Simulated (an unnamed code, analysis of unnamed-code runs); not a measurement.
# NaS (P6_3/mmc), nudged elastic band: Na_i by the interstitialcy path (q = +1), part 2 of 4

Aim: the barrier of one jump in NaS (P6_3/mmc) at charge +1: Na_i by the interstitialcy path. The model is a cell of 32 host atoms with 1 Na put in; Na is the atom that moves.

unnamed code; plane-wave PAW DFT, PBEsol; nudged elastic band between two relaxed defect structures at fixed charge in a uniform background.

So far: The structure; Relaxation of the start point, charge +1.

**3. Relaxation of the end point, charge +1**

Level of this step: plane-wave PAW DFT, PBEsol; relaxation of all atoms of a defect supercell at fixed charge in a uniform background (unnamed code).

The end point is relaxed in the same cell and settings, so that the two energies compare.

Contents of qp1.end/input.yaml:

```yaml
crystal:
  lattice:
    - [8.91764407, 0.0, 0.0]
    - [-4.45882204, 7.72290631, 0.0]
    - [0.0, 0.0, 10.06536408]
  atoms:
    - { symbol: Na, position: [0.0, 0.0, 0.0] }
    - { symbol: Na, position: [0.0, 0.0, 0.5] }
[... 2 atom lines left out ...]
    - { symbol: S, position: [0.16666667, 0.33333333, 0.6425377] }
[... 2 atom lines left out ...]
    - { symbol: S, position: [0.16666667, 0.33333333, 0.8574623] }
[... 3 atom lines left out ...]
    - { symbol: Na, position: [0.33333333, 0.66666667, 0.75] }
    - { symbol: S, position: [0.16666667, 0.83333333, 0.6425377] }
    - { symbol: S, position: [0.33333333, 0.66666667, 0.1425377] }
[... 1 atom line left out ...]
    - { symbol: S, position: [0.16666667, 0.83333333, 0.8574623] }
[... 3 atom lines left out ...]
    - { symbol: Na, position: [0.83333333, 0.16666667, 0.75] }
    - { symbol: S, position: [0.66666667, 0.33333333, 0.6425377] }
    - { symbol: S, position: [0.83333333, 0.16666667, 0.1425377] }
[... 1 atom line left out ...]
    - { symbol: S, position: [0.66666667, 0.33333333, 0.8574623] }
[... 3 atom lines left out ...]
    - { symbol: Na, position: [0.83333333, 0.66666667, 0.75] }
[... 4 atom lines left out ...]
    - { symbol: Na, position: [0.0, 0.5, 1.0] }
total_charge: 1
basis:
  ecutwfc: 420
  xc_grid: 2
hamiltonian:
  xc: pbesol
kpoints:
  mp_grid: { grid: [1, 1, 1] }
scf:
  occupations: { method: fixed }
  max_iter: 60
output:
  forces: true
relax:
  f_tol: 0.015
  max_steps: 70
  random_displacement: { amplitude: 0.03, seed: 2640 }
```

On the command line:

```sh
dft run input.yaml --threads 4 --pin off --max-ram 7536MiB --backend cpu --events-out ev --progress --plain --runs-dir out
```

Numbers of over 12 decimals in the logs are rounded to 6 here.

Output:

```text
[...]
Crystal: 33 atoms, lattice volume = 693.203 Å³
Basis set: ecut = 420 eV, 13539 PW (Γ), exchange–correlation on 120×120×144 points (8 copies of the dense FFT grid, shifted against one another)
Bands: 157, of which v1, the nominal top of the filled ones, is band 124 counted from 1 (123 counted from 0)
Symmetry: 1 space group operations
k-points: 1
[...]
SCF iter   1: F=—  HF=-39277.089221 eV  |F-HF|=—  |Δ(HF+E_count)|=         —  Δρ=6.63e-3  dr2=3.56e-1  ethr=1.77e-3  ⟨swp⟩=5.0  Hψ=449  notcnv=0  defer=31
[...]
SCF iter   7: F=-39276.974703 eV  HF=-39276.974701 eV  |F-HF|=2.40e-6  |Δ(HF+E_count)|=   8.01e-6  Δρ=1.27e-5  dr2=1.62e-6  ethr=2.27e-9  ⟨swp⟩=3.0  Hψ=460  notcnv=0
SCF 1 converged in 7 iterations: F = -39276.974703 eV  dr2 = 1.62e-6
[...]
- { symbol: S, position: [0.332444, 0.166839, 0.141455] }
    - { symbol: S, position: [0.332658, 0.167987, 0.359143] }
    - { symbol: S, position: [0.166526, 0.333907, 0.858004] }
    - { symbol: Na, position: [-0.000884, 0.500824, 0.251913] }
    - { symbol: Na, position: [-0.000132, 0.500038, 0.538513] }
    - { symbol: Na, position: [0.176556, 0.855630, 0.250824] }
    - { symbol: Na, position: [0.338176, 0.669687, 0.750831] }
    - { symbol: S, position: [0.166734, 0.833908, 0.643288] }
    - { symbol: S, position: [0.324473, 0.662711, 0.142491] }
    - { symbol: S, position: [0.325918, 0.664858, 0.358658] }
    - { symbol: S, position: [0.165690, 0.833755, 0.857325] }
[...]
- { symbol: Na, position: [0.498641, 0.500325, 0.505246] }
    - { symbol: Na, position: [0.665733, 0.834096, 0.250378] }
    - { symbol: Na, position: [0.830144, 0.669676, 0.750261] }
    - { symbol: S, position: [0.666074, 0.834489, 0.643322] }
    - { symbol: S, position: [0.835922, 0.664019, 0.143042] }
    - { symbol: S, position: [0.836125, 0.663525, 0.359214] }
    - { symbol: S, position: [0.666375, 0.833349, 0.858131] }
    - { symbol: Na, position: [-0.001033, 0.500393, 0.964155] }
[key lines of the parts left out:]
SCF converged after 3 iterations
Free energy (F): -39278.158828 eV
Fermi energy:    4.148994 eV
```

Run time: 9.5 s. Hardware: 4 threads of Intel Xeon Platinum 8259CL at 2.50GHz (Skylake/Cascade Lake), shared host; peak memory 0.69 GiB.

The steps of the relaxation:

```
step  energy less that of the first step (eV)  largest force component (eV/Å)
   1                                   0.0000                          1.8526
   2                                  -0.7981                          1.1048
   3                                  -1.1610                          0.2239
   4                                  -1.1841                          0.0092
   5                                  -1.1841                          0.0092
```

The atoms that moved most (Å, from the sites as typed, ahead of the random displacement, the mean shift of all atoms taken out):

```
atom      dx      dy      dz  length
Na10  -0.002   0.001   0.385   0.386
Na33  -0.011   0.004  -0.363   0.363
 Na9   0.277  -0.160  -0.123   0.343
Na11  -0.011   0.173   0.006   0.174
Na19  -0.155  -0.077  -0.001   0.173
 Na3   0.133  -0.077  -0.006   0.154
 S14  -0.062  -0.030  -0.003   0.068
 S22  -0.015   0.064  -0.002   0.065
```

Neighbours of Na33 at the end:

```
atom  distance (Å)
 S16         2.790
 S24         2.790
  S8         2.792
 Na9         2.896
 S14         3.089
 S22         3.090
 S30         3.099
Na20         3.382
Na28         3.384
Na12         3.387
```

Numbers from this step:

```
free energy                                                                                       : -39278.1588 eV
largest move from the ideal geometry of this structure, a common shift of the far atoms taken out : 0.3933 Å
```

The relaxation gained 1.184 eV and ended with a largest force component of 0.0092 eV/Å. The end lies within 1 meV of the start.

**4. Nudged elastic band, charge +1**

3 movable images are laid between the ends on a pair-potential path, which keeps atoms from colliding in the first guess. Each image feels the true force across the path and a spring force along it. The highest image is set to climb to the top of the path.

This step: plane-wave PAW DFT, PBEsol; nudged elastic band between two relaxed defect structures at fixed charge in a uniform background.

Contents of qp1.neb/input.yaml:

```yaml
crystal:
  lattice:
    - [8.91764407, 0.0, 0.0]
    - [-4.45882204, 7.72290631, 0.0]
    - [0.0, 0.0, 10.06536408]
  atoms:
    - { symbol: Na, position: [-0.00073917, -0.00015383, 0.00503313] }
    - { symbol: Na, position: [-0.00068791, -0.001063, 0.49540692] }
    - { symbol: Na, position: [0.16938789, 0.33044737, 0.2500316] }
    - { symbol: Na, position: [0.3334766, 0.16641057, 0.75020957] }
    - { symbol: S, position: [0.16251369, 0.33610087, 0.64218685] }
    - { symbol: S, position: [0.33337979, 0.16633498, 0.14280517] }
    - { symbol: S, position: [0.33332817, 0.16659142, 0.35765297] }
    - { symbol: S, position: [0.16368195, 0.33747072, 0.85835349] }
    - { symbol: Na, position: [-0.000134, 0.49978883, 0.03758201] }
    - { symbol: Na, position: [0.00026935, 0.4998017, 0.46272612] }
    - { symbol: Na, position: [0.16941427, 0.83850014, 0.25027391] }
    - { symbol: Na, position: [0.35477012, 0.67705313, 0.75024123] }
    - { symbol: S, position: [0.16382179, 0.82574579, 0.64215126] }
    - { symbol: S, position: [0.33364715, 0.66603235, 0.14318775] }
    - { symbol: S, position: [0.33399574, 0.6673258, 0.35723159] }
    - { symbol: S, position: [0.16219852, 0.8255758, 0.85830985] }
    - { symbol: Na, position: [0.49982681, -0.00129668, 0.00503587] }
    - { symbol: Na, position: [0.50104445, 0.00011825, 0.49541947] }
    - { symbol: Na, position: [0.66132953, 0.33042467, 0.2502758] }
    - { symbol: Na, position: [0.82279021, 0.14510942, 0.7504144] }
    - { symbol: S, position: [0.67432691, 0.33769674, 0.64210593] }
    - { symbol: S, position: [0.83265302, 0.16600061, 0.14312268] }
    - { symbol: S, position: [0.8336674, 0.16607835, 0.35716746] }
    - { symbol: S, position: [0.67413254, 0.33603297, 0.85827032] }
    - { symbol: Na, position: [0.50090151, 0.500409, 0.00501394] }
    - { symbol: Na, position: [0.50000881, 0.50070774, 0.4953811] }
    - { symbol: Na, position: [0.66674171, 0.83312218, 0.25020686] }
    - { symbol: Na, position: [0.82271499, 0.67713564, 0.75016795] }
    - { symbol: S, position: [0.66676637, 0.83327813, 0.64138274] }
    - { symbol: S, position: [0.83355904, 0.66715651, 0.14324589] }
    - { symbol: S, position: [0.83282014, 0.66614796, 0.35729424] }
    - { symbol: S, position: [0.66668739, 0.8330139, 0.8590891] }
    - { symbol: Na, position: [0.00013148, 0.49976536, 0.75008831] }
total_charge: 1
basis:
  ecutwfc: 420
  xc_grid: 2
hamiltonian:
  xc: pbesol
kpoints:
  mp_grid: { grid: [1, 1, 1] }
scf:
  occupations: { method: fixed }
  max_iter: 60
output:
  forces: true
neb:
  images: 3
  f_tol: 0.03
  climbing: true
  initial_path: idpp
  max_iterations: 45
  order_check: false
  final_atoms:
    - { symbol: Na, position: [0.0017718, 0.00038435, -0.00487442] }
    - { symbol: Na, position: [0.00192311, 0.00050187, 0.50480055] }
[... 2 atom lines left out ...]
    - { symbol: S, position: [0.16790652, 0.33270638, 0.64351738] }
[... 2 atom lines left out ...]
    - { symbol: S, position: [0.1682385, 0.33355881, 0.85754211] }
    - { symbol: Na, position: [0.0008287, 0.50047609, 0.25145124] }
[... 2 atom lines left out ...]
    - { symbol: Na, position: [0.33988863, 0.66933854, 0.75036901] }
    - { symbol: S, position: [0.16844612, 0.83355938, 0.64282633] }
    - { symbol: S, position: [0.32618484, 0.66236316, 0.14202908] }
[... 1 atom line left out ...]
    - { symbol: S, position: [0.16740186, 0.8334066, 0.85686338] }
[... 3 atom lines left out ...]
    - { symbol: Na, position: [0.83186257, 0.1615232, 0.75054498] }
    - { symbol: S, position: [0.66765668, 0.33419182, 0.64308414] }
[... 2 atom lines left out ...]
    - { symbol: S, position: [0.66713021, 0.33234639, 0.85712001] }
[... 3 atom lines left out ...]
    - { symbol: Na, position: [0.83185579, 0.66932808, 0.74979971] }
[... 4 atom lines left out ...]
    - { symbol: Na, position: [0.00067934, 0.5000448, 0.96369337] }
```

Output:

```text
[...]
Warning: neb: disabling space-group detection — the band's intermediate images generally break the endpoint symmetry, so no spatial operation reduces the k-mesh or symmetrises the density, except that a semilocal band can use its path's symmetry ahead of [...]
[...]
parallel-image band execution: 3 concurrent image workers
NEB image 0
Crystal: 33 atoms, lattice volume = 693.203 Å³
Basis set: ecut = 420 eV, 13539 PW (Γ), exchange–correlation on 120×120×144 points (8 copies of the dense FFT grid, shifted against one another)
Bands: 157, of which v1, the nominal top of the filled ones, is band 124 counted from 1 (123 counted from 0)
Symmetry: 1 space group operations
k-points: 1
[...]
SCF iter   1: F=—  HF=-39278.246700 eV  |F-HF|=—  |Δ(HF+E_count)|=         —  Δρ=6.44e-3  dr2=2.63e-1  ethr=1.77e-3  ⟨swp⟩=5.0  Hψ=453  notcnv=0  defer=27
[...]
SCF iter   8: F=-39278.159094 eV  HF=-39278.159094 eV  |F-HF|=5.57e-9  |Δ(HF+E_count)|=   1.85e-7  Δρ=1.44e-6  dr2=2.85e-8  ethr=4.03e-11  ⟨swp⟩=4.0  Hψ=450  notcnv=0
SCF 1 converged in 8 iterations: F = -39278.159094 eV  dr2 = 2.85e-8
[...]
NSCF: frozen V_eff on 1 k-points
NEB image 4
SCF iter   1: F=—  HF=-39278.246457 eV  |F-HF|=—  |Δ(HF+E_count)|=         —  Δρ=6.44e-3  dr2=2.63e-1  ethr=1.77e-3  ⟨swp⟩=5.0  Hψ=449  notcnv=0  defer=30
[...]
SCF iter   9: F=-39278.158828 eV  HF=-39278.158828 eV  |F-HF|=5.41e-9  |Δ(HF+E_count)|=   3.71e-8  Δρ=7.52e-7  dr2=5.36e-9  ethr=4.03e-11  ⟨swp⟩=4.0  Hψ=421  notcnv=0
SCF 2 converged in 9 iterations: F = -39278.158828 eV  dr2 = 5.36e-9
[...]
NEB end point (image 0): max|allowed force component| = 5.417e-3 eV/Å (the criterion of neb.relax_end_points is 1.000e-2)
NEB end point (image 4): max|allowed force component| = 9.160e-3 eV/Å (the criterion of neb.relax_end_points is 1.000e-2)
NEB image 1
SCF iter   1: F=—  HF=-39278.003057 eV  |F-HF|=—  |Δ(HF+E_count)|=         —  Δρ=6.45e-3  dr2=2.62e-1  ethr=1.77e-3  ⟨swp⟩=5.0  Hψ=451  notcnv=0  defer=30
[...]
SCF iter   9: F=-39277.914369 eV  HF=-39277.914369 eV  |F-HF|=4.51e-10  |Δ(HF+E_count)|=   8.17e-8  Δρ=9.50e-7  dr2=1.14e-8  ethr=4.03e-11  ⟨swp⟩=4.0  Hψ=414  notcnv=0
SCF 3 converged in 9 iterations: F = -39277.914369 eV  dr2 = 1.14e-8
NEB image 2
SCF iter   1: F=—  HF=-39277.772661 eV  |F-HF|=—  |Δ(HF+E_count)|=         —  Δρ=6.46e-3  dr2=2.60e-1  ethr=1.77e-3  ⟨swp⟩=5.0  Hψ=450  notcnv=0  defer=31
[...]
SCF iter   8: F=-39277.683081 eV  HF=-39277.683081 eV  |F-HF|=5.49e-8  |Δ(HF+E_count)|=   2.43e-6  Δρ=2.97e-6  dr2=9.13e-8  ethr=4.03e-11  ⟨swp⟩=3.0  Hψ=472  notcnv=0
SCF 4 converged in 8 iterations: F = -39277.683081 eV  dr2 = 9.13e-8
NEB image 3
SCF iter   1: F=—  HF=-39277.992668 eV  |F-HF|=—  |Δ(HF+E_count)|=         —  Δρ=6.45e-3  dr2=2.62e-1  ethr=1.77e-3  ⟨swp⟩=5.0  Hψ=452  notcnv=0  defer=29
[...]
SCF iter   8: F=-39277.903786 eV  HF=-39277.903786 eV  |F-HF|=5.32e-8  |Δ(HF+E_count)|=   2.36e-6  Δρ=3.11e-6  dr2=9.61e-8  ethr=4.03e-11  ⟨swp⟩=2.0  Hψ=471  notcnv=0
SCF 5 converged in 8 iterations: F = -39277.903786 eV  dr2 = 9.61e-8
NEB iter   1: max|band force component| = 7.947e-1 eV/Å  barrier→ = 0.4760 eV  barrier← = 0.4757 eV  Δτ_max = 0.1082 Å  (42 SCF iters)
NEB image 1
[...]
SCF iter   7: F=-39277.982304 eV  HF=-39277.982304 eV  |F-HF|=9.68e-8  |Δ(HF+E_count)|=   4.34e-7  Δρ=3.26e-6  dr2=8.79e-8  ethr=4.03e-11  ⟨swp⟩=3.0  Hψ=575  notcnv=0
SCF 6 converged in 7 iterations: F = -39277.982304 eV  dr2 = 8.79e-8
NEB image 2
[...]
SCF iter   8: F=-39277.798077 eV  HF=-39277.798077 eV  |F-HF|=1.04e-9  |Δ(HF+E_count)|=   1.59e-7  Δρ=1.27e-6  dr2=1.34e-8  ethr=4.03e-11  ⟨swp⟩=4.0  Hψ=431  notcnv=0
SCF 7 converged in 8 iterations: F = -39277.798077 eV  dr2 = 1.34e-8
NEB image 3
[...]
SCF iter   7: F=-39277.981787 eV  HF=-39277.981787 eV  |F-HF|=7.57e-8  |Δ(HF+E_count)|=   8.75e-8  Δρ=3.24e-6  dr2=9.55e-8  ethr=4.03e-11  ⟨swp⟩=3.0  Hψ=594  notcnv=0
SCF 8 converged in 7 iterations: F = -39277.981787 eV  dr2 = 9.55e-8
NEB iter   2: max|band force component| = 2.165e-1 eV/Å  barrier→ = 0.3610 eV  barrier← = 0.3608 eV  CI = image 2  Δτ_max = 0.0477 Å  (22 SCF iters)
NEB image 1
[...]
SCF iter   7: F=-39277.992138 eV  HF=-39277.992138 eV  |F-HF|=5.09e-11  |Δ(HF+E_count)|=   3.42e-8  Δρ=1.52e-6  dr2=2.48e-8  ethr=4.03e-11  ⟨swp⟩=4.0  Hψ=438  notcnv=0
SCF 9 converged in 7 iterations: F = -39277.992138 eV  dr2 = 2.48e-8
NEB image 2
[...]
SCF iter   7: F=-39277.813469 eV  HF=-39277.813469 eV  |F-HF|=6.24e-9  |Δ(HF+E_count)|=   5.24e-8  Δρ=2.08e-6  dr2=4.44e-8  ethr=4.03e-11  ⟨swp⟩=4.0  Hψ=465  notcnv=0
SCF 10 converged in 7 iterations: F = -39277.813469 eV  dr2 = 4.44e-8
NEB image 3
[...]
SCF iter   7: F=-39277.995632 eV  HF=-39277.995632 eV  |F-HF|=1.32e-9  |Δ(HF+E_count)|=   8.14e-8  Δρ=1.90e-6  dr2=4.01e-8  ethr=4.03e-11  ⟨swp⟩=4.0  Hψ=462  notcnv=0
SCF 11 converged in 7 iterations: F = -39277.995632 eV  dr2 = 4.01e-8
NEB iter   3: max|band force component| = 3.398e-2 eV/Å  barrier→ = 0.3456 eV  barrier← = 0.3454 eV  CI = image 2  Δτ_max = 0.0120 Å  (21 SCF iters)
NEB image 1
[...]
SCF iter   6: F=-39277.993384 eV  HF=-39277.993384 eV  |F-HF|=5.19e-9  |Δ(HF+E_count)|=   6.94e-8  Δρ=8.36e-7  dr2=7.49e-9  ethr=4.03e-11  ⟨swp⟩=4.0  Hψ=435  notcnv=0
SCF 12 converged in 6 iterations: F = -39277.993384 eV  dr2 = 7.49e-9
NEB image 2
[...]
SCF iter   6: F=-39277.814918 eV  HF=-39277.814918 eV  |F-HF|=9.36e-9  |Δ(HF+E_count)|=   1.27e-7  Δρ=1.58e-6  dr2=4.08e-8  ethr=4.03e-11  ⟨swp⟩=4.0  Hψ=462  notcnv=0
SCF 13 converged in 6 iterations: F = -39277.814918 eV  dr2 = 4.08e-8
NEB image 3
[...]
SCF iter   6: F=-39277.996942 eV  HF=-39277.996942 eV  |F-HF|=5.50e-9  |Δ(HF+E_count)|=   2.51e-7  Δρ=1.58e-6  dr2=2.92e-8  ethr=4.03e-11  ⟨swp⟩=4.0  Hψ=464  notcnv=0
SCF 14 converged in 6 iterations: F = -39277.996942 eV  dr2 = 2.92e-8
NEB image 1
[...]
NEB image 3
[...]
NEB image 2
[...]
the band table was solved once a step of the walk had ended and its energy, with any forces and stress, was formed, with the checks that follow a solve (763 applications of the Hamiltonian). They found nothing against the state; [...]
NEB iter   4: max|band force component| = 1.235e-2 eV/Å  barrier→ = 0.3442 eV  barrier← = 0.3439 eV  CI = image 2  Δτ_max = 0.0000 Å  (18 SCF iters)
SCF converged after 6 iterations
Free energy (F): -39277.814918 eV
[...]
Internal energy: -39277.814918 eV  (E = F + TS)
E sigma→0 (E₀):  -39277.814918 eV
Fermi energy:    4.145241 eV
[...]
--- Forces (eV/Å), atoms counted from 1 ---
  atom   1  Na    -0.00182104    -0.00016938     0.00234363
  atom   2  Na    -0.00070048    -0.00262069     0.00222263
  [... 2 atoms left out ...]
  atom   5  S      0.00045875     0.00535575    -0.00299060
  [... 2 atoms left out ...]
  atom   8  S     -0.00520373     0.00538662     0.00266055
  atom   9  Na    -0.00158210     0.00168254    -0.00281941
  [... 2 atoms left out ...]
  atom  12  Na    -0.00219402     0.00060795    -0.00045400
  [... 3 atoms left out ...]
  atom  16  S     -0.00019854    -0.00342334    -0.00359920
  [... 3 atoms left out ...]
  atom  20  Na    -0.00036228    -0.00079554     0.00191242
  atom  21  S      0.00076591     0.00535476    -0.00276252
  [... 2 atoms left out ...]
  atom  24  S      0.00296937     0.00363419     0.00160393
  [... 3 atoms left out ...]
  atom  28  Na     0.00149384     0.00057007    -0.00007250
  [... 4 atoms left out ...]
  atom  33  Na    -0.00233935     0.00501180     0.00585576
  max |Σ_I F_I| component: 3.84e-5 eV/Å
--- Band table (eV) ---
[...]
this run last wrote the band of iteration 4 to <dir>
--- NEB band (5 images, 4 band iterations, 103 SCF iterations) ---
  forward barrier  = 0.344176 eV
  backward barrier = 0.343910 eV
  climbing image's point = of an order that was not read
  energies are F+E_penalty+E_count in eV, relative to image 0
  image     s (Å)  Δ vs image 0  max|band force component| (eV/Å)
      0    0.0000      0.000000                                 —
      1    0.7896      0.165710                          8.706e-3
  *   2    1.5792      0.344176                          8.951e-3
      3    2.3750      0.162152                          1.235e-2
      4    3.1708      0.000266                                 —
  climbing-image geometry (image 2):
  cell:  # Å, volume = 693.2029 Å³
    - [8.91764407, 0.0, 0.0]
    - [-4.45882204, 7.72290631, 0.0]
    - [0.0, 0.0, 10.06536408]
  atoms:
    - { symbol: Na, position: [0.000341, 0.000810, 6.941902846775157e-5] }
    - { symbol: Na, position: [0.000753, -0.000678, 0.500015] }
    - { symbol: Na, position: [0.174411, 0.327360, 0.257943] }
    - { symbol: Na, position: [0.333517, 0.164987, 0.743858] }
    - { symbol: S, position: [0.164022, 0.334336, 0.641982] }
    - { symbol: S, position: [0.333466, 0.166241, 0.146275] }
    - { symbol: S, position: [0.334123, 0.168726, 0.362438] }
    - { symbol: S, position: [0.170974, 0.329224, 0.856672] }
    - { symbol: Na, position: [0.001691, 0.505129, 0.141098] }
    - { symbol: Na, position: [0.000435, 0.498386, 0.500430] }
    - { symbol: Na, position: [0.175192, 0.849211, 0.260600] }
    - { symbol: Na, position: [0.348000, 0.672503, 0.741304] }
    - { symbol: S, position: [0.164355, 0.826077, 0.642510] }
    - { symbol: S, position: [0.341330, 0.670479, 0.143708] }
    - { symbol: S, position: [0.328256, 0.664923, 0.358409] }
    - { symbol: S, position: [0.168926, 0.837693, 0.857350] }
    - { symbol: Na, position: [0.500191, -0.000866, 9.769739133543671e-5] }
    - { symbol: Na, position: [0.500605, 0.000486, 0.500234] }
    - { symbol: Na, position: [0.652933, 0.326465, 0.258808] }
    - { symbol: Na, position: [0.826518, 0.151374, 0.740802] }
    - { symbol: S, position: [0.672928, 0.335865, 0.642260] }
    - { symbol: S, position: [0.832088, 0.165065, 0.143398] }
    - { symbol: S, position: [0.836464, 0.171267, 0.358354] }
    - { symbol: S, position: [0.660076, 0.327876, 0.856957] }
    - { symbol: Na, position: [0.500614, 0.499323, 8.098335761539222e-5] }
    - { symbol: Na, position: [0.500621, 0.500484, 0.500050] }
    - { symbol: Na, position: [0.667839, 0.835292, 0.256544] }
    - { symbol: Na, position: [0.826439, 0.672951, 0.741360] }
    - { symbol: S, position: [0.667037, 0.832958, 0.637742] }
    - { symbol: S, position: [0.829796, 0.672534, 0.143509] }
    - { symbol: S, position: [0.837474, 0.663159, 0.358014] }
    - { symbol: S, position: [0.667025, 0.832415, 0.853946] }
    - { symbol: Na, position: [-0.000251, 0.497545, 0.859577] }
```

It took 37 s on 4 threads; peak memory 1.5 GiB.

The path, image by image:

```
image  path (Å)  energy (eV)      Na9: x, y, z (Å)
    0     0.000       0.0000  -2.230, 3.860, 0.378
    1     0.790       0.1657  -2.235, 3.888, 0.869
    2     1.579       0.3442  -2.237, 3.901, 1.420
    3     2.375       0.1622  -2.231, 3.889, 1.984
    4     3.171       0.0003  -2.224, 3.865, 2.531
```

Numbers from this step:

- free energy: -39277.8149 eV
- barrier forward: 0.3442 eV
- barrier backward: 0.3439 eV
- end less start: 2.66e-4 eV
- hop length: 2.150 Å

Track of the atom that was set to move:

```
image   x (Å)  y (Å)  z (Å)  nearest neighbour  distance (Å)
    0  -2.227   3.86   7.55                 Na         2.739
    1  -2.223  3.847  8.092                  S         2.647
    2  -2.221  3.842  8.652                  S         2.622
    3   -2.22  3.844  9.207                  S         2.675
    4  -2.224  3.862    9.7                  S          2.79
```

The band met its tolerance of 0.03 eV/Å after 4 iterations, with image 2 on top (the start counts as 0). Na9, which moves farthest between the ends, has 6 S at 2.79 to 3.10 Å and 1 Na at 2.89 Å nearest at the start and 3 S at 2.62 Å and 4 Na at 2.83 to 2.95 Å at the top.

[end of part 2 of 4]

[Logs are printed without paths, hosts, clocks, repeated set-up lines and the standing remarks that a program may print on its own settings, such as how far it seeks lower states.]

[Hosts, paths, dates, database ids (printed as entryN), source tags and the programs' standing remarks are cut or masked in the printed files.]
